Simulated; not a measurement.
# One crystal, many levels of theory: Ta3N5 (Cmcm), part 2 of 3

Wanted: a ladder of band gaps for Ta3N5 (Cmcm), from density functionals to G0W0.

Density functionals, hybrids and G0W0, plane waves, PAW. Known limits of the many-body steps: finite bands, screening cutoff and k mesh; no spin-orbit coupling in G0W0.

So far. Step 4 (PBE+SOC on the 6×6×2 mesh): Over mesh and listed points the gap is 1.224 eV, from k = (0.143, 0.143, 0.000) to k = (-0.500, 0.500, 0.000). The least direct gap found is 1.473 eV, at k = (-0.250, 0.250, 0.000). On the 6×6×2 mesh alone the same run gives 1.258 eV, so that mesh misses an edge of PBE+SOC: 1.258 − 1.224 = +0.034 eV. The pressure in this cell is 5 GPa; the cell is kept.

In doubt: masses and optical values from hybrid runs of this build are listed as unsure (step 10), which bears on the screening that GW takes from such a start.

### Step 6. HSE06 on the 4×4×2 mesh

HSE06 mixes in a quarter of exact exchange at short range.

This step: DFT, HSE06, plane waves, PAW.

File input.yaml:

```yaml
crystal:
  lattice:
    - [1.9431, -5.1059, 0.0]
    - [1.9431, 5.1059, 0.0]
    - [0.0, 0.0, 10.2624]
  atoms:
    - { symbol: Ta, position: [0.8029, 0.1971, 0.25] }
    - { symbol: Ta, position: [0.1971, 0.8029, 0.75] }
    - { symbol: Ta, position: [0.86545, 0.13455, 0.55906] }
    - { symbol: Ta, position: [0.13455, 0.86545, 0.05906] }
    - { symbol: Ta, position: [0.13455, 0.86545, 0.44094] }
    - { symbol: Ta, position: [0.86545, 0.13455, 0.94094] }
    - { symbol: "N", position: [0.23678, 0.76322, 0.25] }
    - { symbol: "N", position: [0.76322, 0.23678, 0.75] }
    - { symbol: "N", position: [0.95299, 0.04701, 0.11949] }
    - { symbol: "N", position: [0.04701, 0.95299, 0.61949] }
    - { symbol: "N", position: [0.04701, 0.95299, 0.88051] }
    - { symbol: "N", position: [0.95299, 0.04701, 0.38051] }
    - { symbol: "N", position: [0.69138, 0.30862, 0.07378] }
    - { symbol: "N", position: [0.30862, 0.69138, 0.57378] }
    - { symbol: "N", position: [0.30862, 0.69138, 0.92622] }
    - { symbol: "N", position: [0.69138, 0.30862, 0.42622] }
kpoints:
  mp_grid: { grid: [4, 4, 2] }
  band_path:
    path:
      - [0.0, 0.0, 0.0]
      - [-0.5, 0.5, 0.0]
      - [-0.2862064298, 0.7137935702, 0.0]
      - [0.2862064298, 0.2862064298, 0.0]
      - [0.0, 0.0, 0.5]
      - [0.2862064298, 0.2862064298, 0.5]
      - [-0.2862064298, 0.7137935702, 0.5]
      - [-0.5, 0.5, 0.5]
      - [0.1431032149, 0.1431032149, 0.0]
      - [-0.25, 0.25, 0.0]
    npoints: 1
hamiltonian:
  xc: hse06
scf:
  occupations: { method: fixed }
  n_extra_bands: 9
output:
  forces: true
  stress: true
  eigenvalues: true
  write_density: true
  write_potential: true
  elf: true
  volumetric_format: npy
```

The run is started by

```console
> dft run input.yaml --threads 3 --pin off --max-ram 64512MiB --backend cuda --events-out ev --progress --plain --runs-dir out --devices 1 --max-vram 24GiB  # rebuilt from the run's record
```

Numbers of over 12 decimals in the logs are rounded to 6 here.

Log:

```text
[...]
--- Band table (eV; the first three rows and the last of 14) ---
  k-point 0: bands = [... 60 lower, 10.4436, 10.7539, 10.9695, 11.3495, 13.8262, 14.1257, 14.5465, 14.9564, ... 5 higher]
  k-point 1: bands = [... 60 lower, 10.5323, 10.5323, 10.7103, 10.7103, 13.9947, 13.9947, 14.9526, 14.9526, ... 5 higher]
  k-point 2: bands = [... 60 lower, 10.3422, 10.5650, 10.6684, 11.2218, 14.3498, 14.9879, 15.1344, 15.3686, ... 5 higher]
  k-point 13: bands = [... 60 lower, 10.0092, 10.0092, 10.6726, 10.6726, 13.9403, 13.9403, 15.1275, 15.1275, ... 5 higher]
[key lines of the parts left out:]
Free energy (F): -63453.117417 eV
Fermi energy:    11.349462 eV
P = ⅓ Tr σ = -0.5033 GPa (-5.033 kbar)
```

Run time: 60 s. Hardware: 1 × NVIDIA H100 80GB HBM3 (shared by 3 runs) with 3 threads of AMD EPYC 7R13 (Zen 3), shared host; peak memory 2.9 GiB; 2.3 min of CPU time.

Numbers from this step:

```yaml
gap: 2.209 eV
valence_top_at: k = (0.143, 0.143, 0.000)
conduction_bottom_at: Y
least_direct_gap: 2.448 eV
exact_exchange_fraction: 0.25
```

Over mesh and listed points the gap is 2.209 eV, from k = (0.143, 0.143, 0.000) to k = (-0.500, 0.500, 0.000). The least direct gap found is 2.448 eV, at k = (-0.250, 0.250, 0.000). On the 4×4×2 mesh alone the same run gives 2.229 eV, so that mesh misses an edge of HSE06: 2.229 − 2.209 = +0.020 eV. HSE06 against PBE: 2.209 − 1.212 = +0.997 eV. The runs also differ in mesh (6×6×2 and 4×4×2), so how much of this comes from the functional alone is not known. The program's warnings for this run: stress exchange threshold loose; stress scf threshold loose.

### Step 7. PBE0 on the 4×4×2 mesh

PBE0 mixes in a quarter of exact exchange at all distances.

This step: DFT, PBE0, plane waves, PAW.

input.yaml, as its differences from that of step 6:

```diff
@@ -38,3 +38,3 @@
 hamiltonian:
-  xc: hse06
+  xc: pbe0
 scf:
@@ -46,5 +46 @@
   eigenvalues: true
-  write_density: true
-  write_potential: true
-  elf: true
-  volumetric_format: npy
```

Log:

```text
[...]
GPUs: using 1 of 1 available (devices: 1).
[...]
GPU FFT provider: cuFFT
GPU libraries: cuBLAS 13.8.2, cuFFT 12.4.0, cuSOLVER 12.3.4
Crystal: 16 atoms, lattice volume = 203.632 Å³
Basis set: ecut = 420 eV, 3985 PW (Γ), exchange–correlation on 80×80×144 points (8 copies of the dense FFT grid, shifted against one another)
[...]
--- Band table (eV; the first three rows and the last of 14) ---
  k-point 0: bands = [... 60 lower, 10.0772, 10.3896, 10.6006, 11.0078, 14.1818, 14.4876, 14.9097, 15.3320, ... 5 higher]
  k-point 1: bands = [... 60 lower, 10.1673, 10.1673, 10.3408, 10.3408, 14.3534, 14.3534, 15.3210, 15.3210, ... 5 higher]
  k-point 2: bands = [... 60 lower, 9.9808, 10.2083, 10.3038, 10.8693, 14.7096, 15.3587, 15.5041, 15.7439, ... 5 higher]
  k-point 13: bands = [... 60 lower, 9.6385, 9.6385, 10.3149, 10.3149, 14.2986, 14.2986, 15.5007, 15.5007, ... 5 higher]
[key lines of the parts left out:]
Free energy (F): -63439.387167 eV
Fermi energy:    11.007814 eV
P = ⅓ Tr σ = -0.4406 GPa (-4.406 kbar)
```

It took 62 s on 1 × NVIDIA H100 80GB HBM3 (shared by 3 runs) with 3 threads; peak memory 2.9 GiB.

Numbers from this step:

```yaml
gap: 2.906 eV
valence_top_at: k = (0.143, 0.143, 0.000)
conduction_bottom_at: Y
least_direct_gap: 3.144 eV
exact_exchange_fraction: 0.25
```

Over mesh and listed points the gap is 2.906 eV, from k = (0.143, 0.143, 0.000) to k = (-0.500, 0.500, 0.000). The least direct gap found is 3.144 eV, at k = (-0.250, 0.250, 0.000). On the 4×4×2 mesh alone the same run gives 2.922 eV, so that mesh misses an edge of PBE0: 2.922 − 2.906 = +0.016 eV. PBE0 against HSE06: 2.906 − 2.209 = +0.697 eV, with the same mesh, files and cutoff, and both edges at the same k points. The program's warnings for this run: stress exchange threshold loose; stress scf threshold loose.

### Step 8. DDH-PBE0 on the 4×4×2 mesh

The input asks for a share of exact exchange of one over the crystal's ε∞, which the program works out first.

This step: DFT, dielectric-dependent PBE0 (fraction 1/eps_inf of PBE), plane waves, PAW.

input.yaml, as its differences from that of step 7:

```diff
@@ -22,2 +22,3 @@
     - { symbol: "N", position: [0.69138, 0.30862, 0.42622] }
+  host: atoms
 kpoints:
@@ -38,3 +39,6 @@
 hamiltonian:
-  xc: pbe0
+  xc:
+    exchange: pbe
+    correlation: pbe
+    exx: { coeff: inverse_dielectric }
 scf:
```

Log:

```text
[...]
the fraction of exact exchange is that of a crystal of Ta6N10
GPUs: using 1 of 1 available (devices: 1).
[...]
a weight of exact exchange comes from the crystal, and the text's number only plans the run
Solving k-mesh 4×4×2 for the fraction of exact exchange
[...]
--- Band table (eV; the first three rows and the last of 14) ---
  k-point 0: bands = [... 60 lower, 10.7503, 11.0612, 11.2840, 11.6070, 13.7101, 14.0207, 14.4220, 14.7768, ... 5 higher]
  k-point 1: bands = [... 60 lower, 10.8506, 10.8506, 11.0233, 11.0233, 13.8896, 13.8896, 14.8135, 14.8135, ... 5 higher]
  k-point 2: bands = [... 60 lower, 10.6660, 10.8343, 10.9667, 11.4969, 14.2366, 14.8482, 14.9931, 15.2094, ... 5 higher]
  k-point 13: bands = [... 60 lower, 10.3594, 10.3594, 10.9843, 10.9843, 13.8374, 13.8374, 14.9969, 14.9969, ... 5 higher]
[key lines of the parts left out:]
Free energy (F): -63445.892971 eV
Fermi energy:    11.606999 eV
P = ⅓ Tr σ = 3.1327 GPa (31.327 kbar)
```

Elapsed: 2 min, on 1 × NVIDIA H100 80GB HBM3 (shared by 3 runs) with 3 threads; peak memory 11 GiB.

This step gave:

* gap: 1.821 eV
* valence top at: k = (0.143, 0.143, 0.000)
* conduction bottom at: Y
* least direct gap: 2.075 eV
* exact-exchange fraction: 0.09440

Over mesh and listed points the gap is 1.821 eV, from k = (0.143, 0.143, 0.000) to k = (-0.500, 0.500, 0.000). The least direct gap found is 2.075 eV, at k = (-0.250, 0.250, 0.000). On the 4×4×2 mesh alone the same run gives 1.860 eV, so that mesh misses an edge of DDH-PBE0: 1.860 − 1.821 = +0.039 eV. DDH-PBE0 against PBE0: 1.821 − 2.906 = −1.085 eV, with the same mesh, files and cutoff, and both edges at the same k points. The program's warnings for this run: stress exchange threshold loose; stress scf threshold loose.

### Step 9. G0W0@PBE, 4×4×2 mesh, 849 empty bands, screening to 150 eV

G0W0 replaces the xc potential by a self-energy built once from the orbitals of the start. Levels are corrected in the window of bands that the input names, at points of the mesh.

This step: G0W0 on PBE, plane waves, PAW.

input.yaml, as its differences from that of step 8:

```diff
@@ -22,29 +22,13 @@
     - { symbol: "N", position: [0.69138, 0.30862, 0.42622] }
-  host: atoms
 kpoints:
   mp_grid: { grid: [4, 4, 2] }
-  band_path:
-    path:
-      - [0.0, 0.0, 0.0]
-      - [-0.5, 0.5, 0.0]
-      - [-0.2862064298, 0.7137935702, 0.0]
-      - [0.2862064298, 0.2862064298, 0.0]
-      - [0.0, 0.0, 0.5]
-      - [0.2862064298, 0.2862064298, 0.5]
-      - [-0.2862064298, 0.7137935702, 0.5]
-      - [-0.5, 0.5, 0.5]
-      - [0.1431032149, 0.1431032149, 0.0]
-      - [-0.25, 0.25, 0.0]
-    npoints: 1
 hamiltonian:
-  xc:
-    exchange: pbe
-    correlation: pbe
-    exx: { coeff: inverse_dielectric }
+  xc: pbe
 scf:
   occupations: { method: fixed }
-  n_extra_bands: 9
-output:
-  forces: true
-  stress: true
-  eigenvalues: true
+gw:
+  n_empty_bands: 849
+  ecut_chi: 150.0
+  qp_bands: [v4, c4]
+  qp_kpoints: band_edges
+  screening: { model: contour_deformation }
```

Log:

```text
GPUs: using 1 of 1 available (devices: 1).
[...]
GPU FFT provider: cuFFT
GPU libraries: cuBLAS 13.8.2, cuFFT 12.4.0, cuSOLVER 12.3.4
Crystal: 16 atoms, lattice volume = 203.632 Å³
Basis set: ecut = 420 eV, 3985 PW (Γ)
Bands: 80, of which v1, the nominal top of the filled ones, is band 64 counted from 1 (63 counted from 0)
Symmetry: 8 space group operations
[...]
k-points: 14 of 32
[...]
0    68     14.4577   -13.1757    -5.2373   -18.7799  0.7630    14.8273    14.8245  root
[...]
13    65     13.5783   -13.5316    -4.5719   -18.4226  0.7722    13.8991    13.8974  root
    13    66     13.5783   -13.5316    -4.5719   -18.4226  0.7722    13.8991    13.8974  root
    13    67     14.7007   -13.2372    -4.6009   -18.2011  0.7667    15.0661    15.0637  root
    13    68     14.7007   -13.2372    -4.6009   -18.2011  0.7667    15.0661    15.0637  root
[key lines of the parts left out:]
SCF converged after 8 iterations
Free energy (F): -63450.127290 eV
Fermi energy:    11.948418 eV
```

Elapsed: 75 s, on 1 × NVIDIA H100 80GB HBM3 (shared by 3 runs) with 3 threads; peak memory 3.7 GiB; 2.2 min of CPU time.

This step gave:

```
bands summed                                    : 913
RPA ε∞ on this mesh (eigenvalues)               : 10.29, 10.30, 12.79
plane waves in the screening matrix             : 853
G0W0 gap over the corrected points              : 1.763 eV
k of the valence top                            : 0, 0, 0
k of the conduction bottom                      : -0.5, -0.5, 0
starting gap on the mesh                        : 1.262 eV
Z at the valence top                            : 0.7492
Z at the conduction bottom                      : 0.7786
least direct G0W0 gap over the corrected points : 1.992 eV
```

Over 13 of 14 irreducible mesh points the G0W0 gap is 1.763 eV, from k = Γ to k = (-0.500, -0.500, 0.000). The PBE gap of this run on the mesh is 1.262 eV. The two states that bound the G0W0 gap lie that far apart at the start, so the correction of the gap is 1.763 − 1.262 = +0.501 eV.

### Step 10. G0W0@HSE06, 4×4×2 mesh, 849 empty bands, screening to 150 eV

This step: G0W0 on HSE06, plane waves, PAW.

input.yaml, as its differences from that of step 9:

```diff
@@ -25,3 +25,3 @@
 hamiltonian:
-  xc: pbe
+  xc: hse06
 scf:
```

Log:

```text
GPUs: using 1 of 1 available (devices: 1).
[...]
GPU FFT provider: cuFFT
GPU libraries: cuBLAS 13.8.2, cuFFT 12.4.0, cuSOLVER 12.3.4
Crystal: 16 atoms, lattice volume = 203.632 Å³
Basis set: ecut = 420 eV, 3985 PW (Γ)
Bands: 80, of which v1, the nominal top of the filled ones, is band 64 counted from 1 (63 counted from 0)
Symmetry: 8 space group operations
[...]
k-points: 14 of 32
[...]
0    67     14.5465   -13.0628    -4.5990   -17.7803  0.8022    14.6653    14.6651  root
     0    68     14.9564   -12.7718    -5.0562   -17.9034  0.7949    15.0319    15.0318  root
[...]
13    65     13.9404   -12.9894    -4.5196   -17.6242  0.8032    14.0557    14.0555  root
    13    66     13.9404   -12.9894    -4.5196   -17.6242  0.8032    14.0557    14.0555  root
    13    67     15.1275   -12.8000    -4.4640   -17.3926  0.7992    15.2563    15.2561  root
    13    68     15.1275   -12.8000    -4.4640   -17.3926  0.7992    15.2563    15.2561  root
[key lines of the parts left out:]
Free energy (F): -63453.117462 eV
Fermi energy:    11.349469 eV
```

The job ended after 3.2 min (1 × NVIDIA H100 80GB HBM3 (shared by 3 runs) with 3 threads; peak memory 4.3 GiB; 4.8 min of CPU time).

This step gave:

| Item | Value |
| --- | --- |
| bands summed | 913 |
| RPA ε∞ on this mesh (eigenvalues) | 7.377, 7.508, 8.045 |
| plane waves in the screening matrix | 853 |
| G0W0 gap over the corrected points | 2.136 eV |
| k of the valence top | 0, 0, 0 |
| k of the conduction bottom | -0.5, -0.5, 0 |
| starting gap on the mesh | 2.229 eV |
| Z at the valence top | 0.7817 |
| Z at the conduction bottom | 0.8078 |
| least direct G0W0 gap over the corrected points | 2.369 eV |

Over 13 of 14 irreducible mesh points the G0W0 gap is 2.136 eV, from k = Γ to k = (-0.500, -0.500, 0.000). The HSE06 gap of this run on the mesh is 2.229 eV. The two states that bound the G0W0 gap lie that far apart at the start, so the correction of the gap is 2.136 − 2.229 = −0.093 eV. G0W0@HSE06 against G0W0@PBE with 913 bands: 2.136 − 1.763 = +0.373 eV, with the same mesh, files and cutoffs, and both edges at the same k points.

[end of part 2 of 3]

[Paths, hosts, dates, memory and timing lines, banners, echoed tables and standing remarks are left out of the program output.]

[Logs are printed without paths, hosts, clocks, repeated set-up lines and the standing remarks that a program may print on its own settings, such as how far it seeks lower states.]

[Runs of the session that timed out or met a known fault of the program may be left out.]

[Cells called generated may have been cut or substituted from an entry of the Crystallography Open Database or the Materials Project.]

[Hosts, paths, dates, database ids (printed as entryN), source tags and the programs' standing remarks are cut or masked in the printed files.]

[Where an RPA ε∞ is given, it is that of the G0W0 mesh and is not shown converged in it. Names of k-points follow the symmetry that the program found, which can be lower than the space group named. Band edges on a path are those of the sampled points; other points can move an edge, and change direct to indirect where valleys lie close.]

[Hybrid gaps are those of their k-mesh and are not shown converged in it.]
